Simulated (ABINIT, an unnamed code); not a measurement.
# Do two plane-wave codes agree on RbCl (Fm-3m)?, part 2 of 2

Wanted: a cross-check of GW on RbCl (Fm-3m) between programs and kinds of potentials.

ABINIT 10.8.3 and the unnamed code; LDA and many-body steps on it, plane waves. Known limits of the many-body steps: not at the basis limit; no spin-orbit coupling.

So far. Step 3 (Screening, 4×4×4 mesh, 139 bands, screening to 141.5 eV): Local fields lower ε∞ by 16 %. Step 4 (ABINIT, norm-conserving, Godby-Needs plasmon pole): The gap on the mesh goes from 4.59 eV to 7.74 eV, a correction of +3.15 eV.

The database entry behind the starting cell differs from later determinations by our own check (about 0.5 % short), so it need not match the best structure at ambient conditions.

## Step 6: ABINIT, norm-conserving, contour deformation

This step: G0W0 on LDA, plane waves, norm-conserving pseudopotentials.

File run.abi:

```
acell 3*1.0 Angstrom
rprim 
  -0.000000000000 3.274000000000 3.274000000000
  3.274000000000 0.000000000000 3.274000000000
  3.274000000000 3.274000000000 -0.000000000000
ntypat 2
znucl 37 17
natom 2
typat 1 2
xred 
  0.000000000000 0.000000000000 0.000000000000
  0.500000000000 0.500000000000 0.500000000000
pp_dirpath "pseudos"
pseudos "Rb.upf, Cl.upf"
ecut 24
ngkpt 4 4 4
nshiftk 1
shiftk 0 0 0
kptopt 1
chksymbreak 0
istwfk *1
occopt 1
irdwfk 1
optdriver 4
nband 139
gwcalctyp 2
ecutsigx 24
symsigma 1
nkptgw 1
kptgw 
  0.0000000000 0.0000000000 0.0000000000
bdgw 
  6 12
ecuteps 5.2
irdscr 1
indata_prefix "in"
outdata_prefix "out"
tmpdata_prefix "tmp"
```

Run with:

```console
$ OMP_NUM_THREADS=1 mpirun -n 4 abinit run.abi > log
```

Numbers of over 12 decimals in the logs are rounded to 6 here.

What it wrote:

```text
.Version 10.8.3 of ABINIT. v10.8.2 released Aug 2026.

 Symmetries : space group Fm -3 m (#225); Bravais cF (face-center cubic)
[... echo of the input left out ...]
== DATASET  1 ==================================================================
-   mpi_nproc: 4, omp_nthreads: 1 (-1 if OMP is not activated)

--- !DatasetInfo
iteration_state: {dtset: 1, }
dimensions: {natom: 2, nkpt: 8, mband: 139, nsppol: 1, nspinor: 1, nspden: 1, mpw: 2698, }
cutoff_energies: {ecut:  24.0, pawecutdg:  -1.0, }
electrons: {nelect:   1.60000000E+01, charge:   0.00000000E+00, occopt:   1.00000000E+00, tsmear:   1.00000000E-02, }

 SIGMA: Calculation of the GW corrections

 Based on a program developped by R.W. Godby, V. Olevano, G. Onida, and L. Reining.
 Incorporated in ABINIT by V. Olevano, G.-M. Rignanese, and M. Torrent.
.Using double precision arithmetic ; gwpc =  8

[... cell and pseudopotentials left out ...]
--------------------------------------------------------------------------------

 ==== K-mesh for the wavefunctions ====
 Number of points in the irreducible wedge :     8
[... list of points left out ...]
 Together with 48 symmetry operations and time-reversal symmetry
 yields    64 points in the full Brillouin Zone.

 ==== Q-mesh for screening function ====
 Number of points in the irreducible wedge :     8
[... list of points left out ...]
 Together with 48 symmetry operations and time-reversal symmetry
 yields    64 points in the full Brillouin Zone.

 vcoul_init : cutoff-mode = AUXILIARY_FUNCTION
 q-points for optical limit:   1
     1)      0.000010    0.000020    0.000030
 setmesh: FFT mesh size selected  =    40x   40x   40
          total number of points  =        64000

 Number of electrons calculated from density =   16.0000; Expected =   16.0000
[...]
number of symmetry operations                      48
 number of k-points in BZ                           64
 number of q-points in BZ                           64
 number of frequencies for dSigma/dE                 9
 frequency step for dSigma/dE [eV]                0.25
 number of omega for Sigma on real axis              0
 max omega for Sigma on real axis  [eV]           0.00
 zcut for avoiding poles [eV]                     0.10

 EPSILON^-1 parameters (SCR file):
 dimension of the eps^-1 matrix on file            283
 dimension of the eps^-1 matrix used               283
 number of plane-waves for wavefunctions          2685
 number of bands                                   139
 number of q-points in IBZ                           8
 number of frequencies                              24
 number of real frequencies                         16
 number of imag frequencies                          8

 matrix elements of self-energy operator (all in [eV])

 Perturbative Calculation

--- !SelfEnergy_ee
iteration_state: {dtset: 1, }
kpoint     : [   0.000,    0.000,    0.000, ]
spin       : 1
KS_gap     :    4.595
QP_gap     :    7.707
Delta_QP_KS:    3.113
data: !SigmaeeData |
     Band     E0 <VxcDFT>   SigX SigC(E0)      Z dSigC/dE  Sig(E)    E-E0       E
        6  -1.612 -13.898 -18.466   2.060   0.789  -0.267 -15.877  -1.980  -3.592
        6   0.000   0.000   0.000   0.000   0.000   0.000   0.000   0.000   0.000
        7  -1.612 -13.898 -18.466   2.060   0.789  -0.267 -15.877  -1.980  -3.592
[...]
12   6.105  -8.154  -3.404  -2.922   0.860  -0.162  -6.581   1.573   7.679
       12   0.000   0.000   0.000  -0.001   0.000   0.000  -0.001  -0.001  -0.001

== END DATASET(S) ==============================================================
================================================================================

 -outvars: echo values of variables after computation  --------
           etotal      0.0000000000E+00
            nband         139
             nkpt           8
          spgroup         225
 [... the other variables as echoed above ...]

 Calculation completed.
```

Numbers from this step:

```yaml
g0w0_gap_on_the_points_computed: 7.707 eV
starting_gap_on_the_mesh: 4.595 eV
k_of_the_valence_top: 0, 0, 0
k_of_the_conduction_bottom: 0, 0, 0
z_at_the_valence_top: 0.789
z_at_the_conduction_bottom: 0.865
least_direct_g0w0_gap_on_the_computed_points: 7.707 eV
```

Against G0W0 in ABINIT (4×4×4 mesh, 139 bands, screening to 141.5 eV, Godby-Needs plasmon pole), the gap moves by −0.036 eV.

## Step 7: unnamed code, norm-conserving, Godby-Needs plasmon pole

This step: unnamed code; G0W0 on LDA, plane waves, norm-conserving pseudopotentials.

Now the one-shot GW correction: screening in the RPA, then the self-energy of the levels asked for.

File input.yaml:

```yaml
crystal:
  lattice:
    - [0.0, 3.274, 3.274]
    - [3.274, 0.0, 3.274]
    - [3.274, 3.274, 0.0]
  atoms:
    - { symbol: Rb, position: [0.0, 0.0, 0.0] }
    - { symbol: Cl, position: [0.5, 0.5, 0.5] }
kpoints:
  mp_grid: { grid: [4, 4, 4] }
hamiltonian:
  xc: lda
  pseudopotentials: { kind: nc, accuracy: standard }
scf:
  occupations: { method: fixed }
gw:
  n_empty_bands: 131
  ecut_chi: 141.5
  qp_bands: [v2, c2]
  qp_kpoints: [[0.0, 0.0, 0.0]]
  screening: { model: godby_needs }
  pair_densities: pseudo
  plasmon_pole_fit_frequency: 17.729
basis:
  ecutwfc: 653.07
```

Run with:

```console
$ dft run input.yaml --threads 4 --pin off --max-ram 5529MiB --backend cpu --events-out ev --progress --plain --runs-dir out
```

What it wrote:

```text
Warning: basis.ecutwfc = 653.07 eV is below the records' recommended 761.918815 eV, and the density's cutoff is lower with it unless basis.ecutrho_ratio is high enough to keep the records' density cutoff: compare with a run at a higher cutoff
Engine: dft, aarch64-unknown-linux-gnu
Pseudopotentials: kind: nc
Pseudopotential: Rb, nc, valence charge 9, recommended cutoff 571.439111 eV (normal), Rb.nc.paw (PseudoDojo's, or run here from an input of PseudoDojo's; its table is named by hamiltonian.pseudopotentials.accuracy)
Pseudopotential: Cl, nc, valence charge 7, recommended cutoff 761.918815 eV (normal), Cl.nc.paw (PseudoDojo's, or run here from an input of PseudoDojo's; its table is named by hamiltonian.pseudopotentials.accuracy)
Functional definition: SPW92
  exchange = slater_x
  correlation = pw_c
Crystal: 2 atoms, lattice volume = 70.189 Å³
Basis set: ecut = 653.07 eV, 2685 PW (Γ)
Bands: 12, of which v1, the nominal top of the filled ones, is band 8 counted from 1 (7 counted from 0)
Symmetry: 48 space group operations
Space group: Fm-3m (ITA 225), of the structure as read, at distance tolerance 4.1e-5 Å
k-points: 8 of 64
Non-local potential: Rb, projectors of the file, l = 0: 2, l = 1: 2, l = 2: 2
Non-local potential: Cl, projectors of the file, l = 0: 2, l = 1: 2, l = 2: 2
Initial density: superposition of atomic densities (chi_scale 0.1, normalization cell, long waves kept (reshape's long-wave potential 0.00 eV rms))
Initial wavefunctions: pseudopotential atomic-orbital guess
Functional: x = slater, c = lda
SCF iter   1: F=—  HF=-1188.615132 eV  |F-HF|=—  |Δ(HF+E_count)|=         —  Δρ=3.95e-2  dr2=1.94e0  ethr=3.10e-3  ⟨swp⟩=5.0  Hψ=555  notcnv=0  defer=12
preconditioner: auto → none  [insulator: Δε(μ)=3.386 eV  Ē_g=13.388 eV  n_scr=14 (ndim 8)  ℏωp=16.6 eV  f_vac=0.000  ε∞_Penn≈2.5]
SCF iter   2: F=—  HF=-1187.857384 eV  |F-HF|=—  |Δ(HF+E_count)|=   7.58e-1  Δρ=1.14e-2  dr2=1.47e-1  ethr=3.10e-3  ⟨swp⟩=3.1  Hψ=282  notcnv=0  defer=10
SCF iter   3: F=—  HF=-1187.817612 eV  |F-HF|=—  |Δ(HF+E_count)|=   3.98e-2  Δρ=3.67e-3  dr2=1.28e-2  ethr=9.18e-4  ⟨swp⟩=2.0  Hψ=146  notcnv=0  defer=14
SCF iter   4: F=—  HF=-1187.816939 eV  |F-HF|=—  |Δ(HF+E_count)|=   6.73e-4  Δρ=1.00e-3  dr2=8.00e-4  ethr=8.03e-5  ⟨swp⟩=2.0  Hψ=178  notcnv=0  defer=14
SCF iter   5: F=—  HF=-1187.817131 eV  |F-HF|=—  |Δ(HF+E_count)|=   1.92e-4  Δρ=7.43e-5  dr2=3.86e-6  ethr=5.00e-6  ⟨swp⟩=3.0  Hψ=167  notcnv=0  defer=14
SCF iter   6: F=-1187.817134 eV  HF=-1187.817134 eV  |F-HF|=4.33e-8  |Δ(HF+E_count)|=   3.01e-6  Δρ=1.24e-5  dr2=5.40e-8  ethr=6.25e-10  ⟨swp⟩=5.6  Hψ=609  notcnv=0
SCF 1 converged in 6 iterations: F = -1187.817134 eV  dr2 = 5.40e-8
NSCF: frozen V_eff on 8 k-points
G₀W₀ screening: q 1/8
[... further progress lines ...]
NSCF: frozen V_eff on 1 k-points
SCF converged after 6 iterations
Free energy (F): -1187.817134 eV
Harris-Foulkes:  -1187.817134 eV  (|F-HF|=4.33e-8)
Internal energy: -1187.817134 eV  (E = F + TS)
E sigma→0 (E₀):  -1187.817134 eV
Fermi energy:    0.876432 eV
--- Per-component energies (eV) ---
  E_band       = -107.313365
  E_kinetic    = 349.808191
  E_local      = -658.495025  (includes V_loc(G=0)·N_el)
  E_nonlocal   = 28.911310
  E_hartree    = 211.595743
  E_xc         = -313.298535
  E_vxc        = -250.728603  (∫ρ·V_xc dr)
  E_ewald      = -806.338818
  E_smearing   = -0.000000  (= −TS)
  E_closure    = 0.000000  (closes the sum)
  Σ components = -1187.817134   (vs F -1187.817134, Δ=0.00e0)
--- Band table (eV; the first three rows and the last of 8) ---
  k-point 0: bands = [... 4 lower, -6.9974, 0.8764, 0.8764, 0.8764, 5.4709, 8.5939, 8.5939, 8.5939]
  k-point 1: bands = [... 4 lower, -6.9834, 0.3383, 0.6834, 0.6834, 6.7862, 8.3275, 9.3735, 9.3735]
  k-point 2: bands = [... 4 lower, -6.9699, -0.0792, 0.5054, 0.5054, 8.2585, 8.5629, 10.8579, 10.8579]
  k-point 7: bands = [... 4 lower, -6.9843, 0.3914, 0.6210, 0.6210, 8.2199, 8.2199, 9.9362, 10.0419]
--- G₀W₀: ω_p = 17.7290 eV, 64 q-points, 131 empty bands' worth ---
  eigenvalues of the whole cell's RPA ε∞ on this k-mesh (on a slab, of 1 + 4πα/V) = 2.3064, 2.3064, 2.3064; static W/v taken at q = 0 is 0.433585
  GN-PPA: 1595548/4601797 pairs with Re ω̃² < 0 across q-mesh
  bands read: the sum over 139 bands ends inside a degenerate multiplet in 4 slots, whose members it reads at an even weight; the widest, k=0: bands 139 to 141 (counted from 1) at 1/3 each
    ik  band        ε_KS         Σx   Σc(E_QP)       V_xc       Z   E_QP_lin       E_QP  E_QP is
     0     7      0.8764   -18.5661     2.6395   -13.8974  0.7992    -1.1884    -1.1527  root
     0     8      0.8764   -18.5661     2.6395   -13.8974  0.7992    -1.1884    -1.1527  root
     0     9      5.4709    -3.1426    -3.0695    -7.3162  0.8688     6.5813     6.5750  root
     0    10      8.5939    -3.4037    -3.2079    -8.1542  0.8654    10.1498    10.1366  root
```

The job ended after 4.6 s (4 threads; peak memory 0.48 GiB; 17 s of CPU time).

Reading the cycles: dr2 is the Hartree energy of the density residual (eV), the measure of convergence; HF is the Harris–Foulkes estimate of the energy, which meets the free energy F at convergence.

Numbers from this step:

```
G0W0 gap on the points computed : 7.728 eV
starting gap on the mesh        : 4.594 eV
Z at the valence top            : 0.7992
Z at the conduction bottom      : 0.8688
k of the valence top            : 0, 0, 0
k of the conduction bottom      : 0, 0, 0
gap by the linearised equation  : 7.770 eV
```

Against G0W0 in ABINIT (4×4×4 mesh, 139 bands, screening to 141.5 eV, Godby-Needs plasmon pole), the gap moves by −0.015 eV.

## Step 8: unnamed code, PAW, contour deformation

This step: G0W0 on LDA, plane waves, PAW.

input.yaml, the sections that differ from step 7:

```yaml
hamiltonian:
  xc: lda
gw:
  n_empty_bands: 131
  ecut_chi: 141.5
  qp_bands: [v2, c2]
  qp_kpoints: [[0.0, 0.0, 0.0]]
  screening: { model: contour_deformation }
# crystal, kpoints, scf: as in step 7
# basis: removed
```

What it wrote:

```text
[...]
Crystal: 2 atoms, lattice volume = 70.189 Å³
Basis set: ecut = 420 eV, 1363 PW (Γ)
Bands: 12, of which v1, the nominal top of the filled ones, is band 8 counted from 1 (7 counted from 0)
Symmetry: 48 space group operations
[...]
k-points: 8 of 64
[...]
SCF iter   1: F=—  HF=-4218.737257 eV  |F-HF|=—  |Δ(HF+E_count)|=         —  Δρ=5.65e-3  dr2=2.61e-2  ethr=1.77e-3  ⟨swp⟩=5.6  Hψ=546  notcnv=0  defer=14
[...]
SCF iter   6: F=-4218.729504 eV  HF=-4218.729504 eV  |F-HF|=5.88e-10  |Δ(HF+E_count)|=   2.87e-8  Δρ=3.98e-6  dr2=2.47e-9  ethr=4.11e-10  ⟨swp⟩=3.8  Hψ=454  notcnv=0
SCF 1 converged in 6 iterations: F = -4218.729504 eV  dr2 = 2.47e-9
[...]
NSCF: frozen V_eff on 8 k-points
G₀W₀ screening: q 1/8
[... further progress lines ...]
[...]
SCF converged after 6 iterations
Free energy (F): -4218.729504 eV
[...]
Internal energy: -4218.729504 eV  (E = F + TS)
E sigma→0 (E₀):  -4218.729504 eV
Fermi energy:    0.824113 eV
[...]
--- Band table (eV; the first three rows and the last of 8) ---
  k-point 0: bands = [... 4 lower, -7.0449, 0.8241, 0.8241, 0.8241, 5.4193, 8.5409, 8.5409, 8.5409]
  k-point 1: bands = [... 4 lower, -7.0310, 0.2862, 0.6314, 0.6314, 6.7351, 8.2733, 9.3192, 9.3192]
  k-point 2: bands = [... 4 lower, -7.0177, -0.1310, 0.4537, 0.4537, 8.2056, 8.5115, 10.8049, 10.8049]
  k-point 7: bands = [... 4 lower, -7.0319, 0.3395, 0.5697, 0.5697, 8.1661, 8.1661, 9.8841, 9.9893]
--- G₀W₀: contour deformation, 5 samples at zero and on the imaginary axis and 2 off it, 64 q-points, 131 empty bands' worth ---
[...]
0     7      0.8241   -20.6314     2.6151   -16.3406  0.7901    -0.8901    -0.8516  root
     0     8      0.8241   -20.6314     2.6151   -16.3406  0.7901    -0.8901    -0.8516  root
     0     9      5.4193    -4.2601    -3.0783    -8.5171  0.8641     6.6089     6.5980  root
     0    10      8.5409    -3.8578    -3.2893    -8.6827  0.8577    10.0993    10.0765  root
```

Run time: 4.2 s. Hardware: 4 threads; peak memory 0.42 GiB; 15 s of CPU time.

Numbers from this step:

- G0W0 gap on the points computed: 7.450 eV
- starting gap on the mesh: 4.595 eV
- Z at the valence top: 0.7901
- Z at the conduction bottom: 0.8641
- k of the valence top: 0, 0, 0
- k of the conduction bottom: 0, 0, 0
- gap by the linearised equation: 7.499 eV

Against G0W0 in ABINIT (4×4×4 mesh, 139 bands, screening to 141.5 eV, contour deformation), the gap moves by −0.257 eV.

## Step 9: unnamed code, norm-conserving, contour deformation

This step: G0W0 on LDA, plane waves, norm-conserving pseudopotentials.

input.yaml, as its differences from that of step 8:

```diff
@@ -12,2 +12,3 @@
   xc: lda
+  pseudopotentials: { kind: nc, accuracy: standard }
 scf:
@@ -20 +21,4 @@
   screening: { model: contour_deformation }
+  pair_densities: pseudo
+basis:
+  ecutwfc: 653.07
```

What it wrote:

```text
[...]
Crystal: 2 atoms, lattice volume = 70.189 Å³
Basis set: ecut = 653.07 eV, 2685 PW (Γ)
Bands: 12, of which v1, the nominal top of the filled ones, is band 8 counted from 1 (7 counted from 0)
Symmetry: 48 space group operations
[...]
k-points: 8 of 64
[...]
k-point 7: bands = [... 4 lower, -6.9843, 0.3914, 0.6210, 0.6210, 8.2199, 8.2199, 9.9362, 10.0419]
[...]
0     7      0.8764   -18.5661     2.6458   -13.8974  0.7883    -1.2051    -1.1464  root
     0     8      0.8764   -18.5661     2.6458   -13.8974  0.7883    -1.2051    -1.1464  root
     0     9      5.4709    -3.1426    -3.0865    -7.3162  0.8637     6.5672     6.5580  root
     0    10      8.5939    -3.4037    -3.2426    -8.1542  0.8580    10.1238    10.1019  root
[key lines of the parts left out:]
SCF converged after 6 iterations
Free energy (F): -1187.817134 eV
Fermi energy:    0.876432 eV
```

It took 5.5 s on 4 threads; peak memory 0.47 GiB; 20 s of CPU time.

This step gave:

```yaml
g0w0_gap_on_the_points_computed: 7.704 eV
starting_gap_on_the_mesh: 4.594 eV
k_of_the_valence_top: 0, 0, 0
k_of_the_conduction_bottom: 0, 0, 0
gap_by_the_linearised_equation: 7.772 eV
```

Against G0W0 in ABINIT (4×4×4 mesh, 139 bands, screening to 141.5 eV, contour deformation), the gap moves by −0.003 eV.

## Step 10: The runs together

Times are wall times on the hardware named with each run, good to a factor of about two. A run's time includes the screening step that it read.

```
                                              run   mesh  bands  screening cutoff (eV)  DFT gap (eV)  gap on the mesh (eV)  direct (eV)  ε∞ used   time
ABINIT, norm-conserving, Godby-Needs plasmon pole  4×4×4    139                  141.5         4.595                 7.743        7.743     2.31      -
     ABINIT, norm-conserving, contour deformation  4×4×4    139                  141.5         4.595                 7.707        7.707     2.32      -
unnamed code, norm-conserving, Godby-Needs plasmon pole  4×4×4    139                  141.5         4.594                 7.728            -     2.31  4.6 s
                unnamed, PAW, contour deformation  4×4×4    139                  141.5         4.595                 7.450            -     2.31  4.2 s
    unnamed, norm-conserving, contour deformation  4×4×4    139                  141.5         4.594                 7.704            -     2.31  5.5 s
```

## Step 11: What came out

| Property | Result |
| --- | --- |
| ABINIT, norm-conserving, Godby-Needs plasmon pole | 7.743 eV |
| ABINIT, norm-conserving, contour deformation | 7.707 eV |
| unnamed code, norm-conserving, Godby-Needs plasmon pole | 7.728 eV |
| unnamed code, PAW, contour deformation | 7.450 eV |
| unnamed code, norm-conserving, contour deformation | 7.704 eV |
| known limits | not at the basis limit; no spin-orbit coupling |

What this shows: unnamed code, norm-conserving, Godby-Needs plasmon pole lies −0.015 eV from ABINIT, norm-conserving, Godby-Needs plasmon pole; the starts differ by −0.0004 eV and the shifts by −0.015 eV. The unnamed code solves the quasiparticle equation for its root while ABINIT linearises it; linearised, the unnamed code gives 7.770 eV, +0.027 eV from ABINIT. The unnamed code, PAW, contour deformation lies −0.257 eV from ABINIT, norm-conserving, contour deformation; the starts differ by +0.0003 eV and the shifts by −0.258 eV. The unnamed code solves the quasiparticle equation for its root while ABINIT linearises it; linearised, the unnamed code gives 7.499 eV, −0.208 eV from ABINIT. The unnamed code, norm-conserving, contour deformation lies −0.003 eV from ABINIT, norm-conserving, contour deformation; the starts differ by −0.0004 eV and the shifts by −0.002 eV. The unnamed code solves the quasiparticle equation for its root while ABINIT linearises it; linearised, the unnamed code gives 7.772 eV, +0.065 eV from ABINIT. Rows with PAW differ in potentials and in the treatment of core-valence exchange; only pairs with norm-conserving files and the same frequency model test the programs themselves. The unnamed code builds its density on the GW mesh itself and its time holds the whole chain; ABINIT read a density from a denser mesh. Bands and cutoff are finite, so the gap is not at the basis limit. The miss can reach some tenths of an eV and take either sign; the mesh is an error of its own. In the G0W0 runs levels were corrected at 1 k point alone, so a gap called «on the mesh» is the least over those, and an edge elsewhere would be missed. The many-body steps are scalar-relativistic: spin-orbit coupling is not in them.

[Paths, hosts, dates, memory and timing lines, banners, echoed tables and standing remarks are left out of the program output.]

[Logs are printed without paths, hosts, clocks, repeated set-up lines and the standing remarks that a program may print on its own settings, such as how far it seeks lower states.]

[Runs of the session that timed out or met a known fault of the program may be left out.]

[Hosts, paths, dates, database ids (printed as entryN), source tags and the programs' standing remarks are cut or masked in the printed files.]

[G0W0 gaps are taken among the corrected bands and points alone; a level outside them can change the order at an edge.]

[Where the unnamed code stands beside ABINIT at settings called matched, ABINIT's density can come from a denser mesh and the files from another edition; pairs whose starting gaps differed by over 0.03 eV were left out, so agreement reads better than it is.]
